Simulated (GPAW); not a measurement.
BP (F-43m), treated twice.

The structure is cubic, space group F-43m (No. 216). The conventional cell has a = 4.538 Å, b = 4.538 Å, c = 4.538 Å, α = 90.00°, β = 90.00°, γ = 90.00°. Nearest to B lie 4 P at 1.97 Å. Nearest to P lie 4 B at 1.97 Å. Farther neighbours are not listed.

```
B P
1.0
     0.00000    2.26900    2.26900
     2.26900    0.00000    2.26900
     2.26900    2.26900    0.00000
B P
1 1
Cartesian
  0.0000 0.0000 0.0000
  1.1345 1.1345 1.1345
```

The cell and positions come from the Crystallography Open Database and are kept as given unless a step says otherwise.

The first (GPAW, G0W0 on PBE, PAW, 6×6×6 mesh, 122 bands, screening to 175 eV, Godby-Needs plasmon pole) moved the gap on the mesh from 1.34 eV to 2.00 eV.

What gap does the second give (GPAW, G0W0 with rALDA vertex on PBE, PAW, 6×6×6 mesh, 57 bands, screening to 105 eV, Godby-Needs plasmon pole)?

1.98 eV, that is −0.02 eV from the first. 

These stock PAW sets were not made for GW.

In the G0W0 with rALDA vertex run levels were corrected at 2 k points alone, so a gap called «on the mesh» is the least over those, and an edge elsewhere would be missed.

Measured cost of this study's runs, whether or not they are used above (GPAW, PBE, BP, 2 atoms, k-mesh 6×6×6, cutoff 600 eV), all on 4 MPI ranks of Intel Xeon Platinum 8559C (Emerald Rapids), shared host:

| run | bands | screening cutoff | frequencies | wall time |
| --- | --- | --- | --- | --- |
| states at fixed density | 132 | – | – | 5.3 s |
| GW | 122 | 175 eV | plasmon pole | 3.5 min |
| GW | 57 | 105 eV | plasmon pole | 40 s |

Each time is that of one step. Some steps read the files of earlier runs, which need not all be listed here.

[Paths, hosts, dates, memory and timing lines, banners, echoed tables and standing remarks are left out of the program output.]

[Logs are printed without paths, hosts, clocks, repeated set-up lines and the standing remarks that a program may print on its own settings, such as how far it seeks lower states.]

[Runs of the session that timed out or met a known fault of the program may be left out.]

[Hosts, paths, dates, database ids (printed as entryN), source tags and the programs' standing remarks are cut or masked in the printed files.]
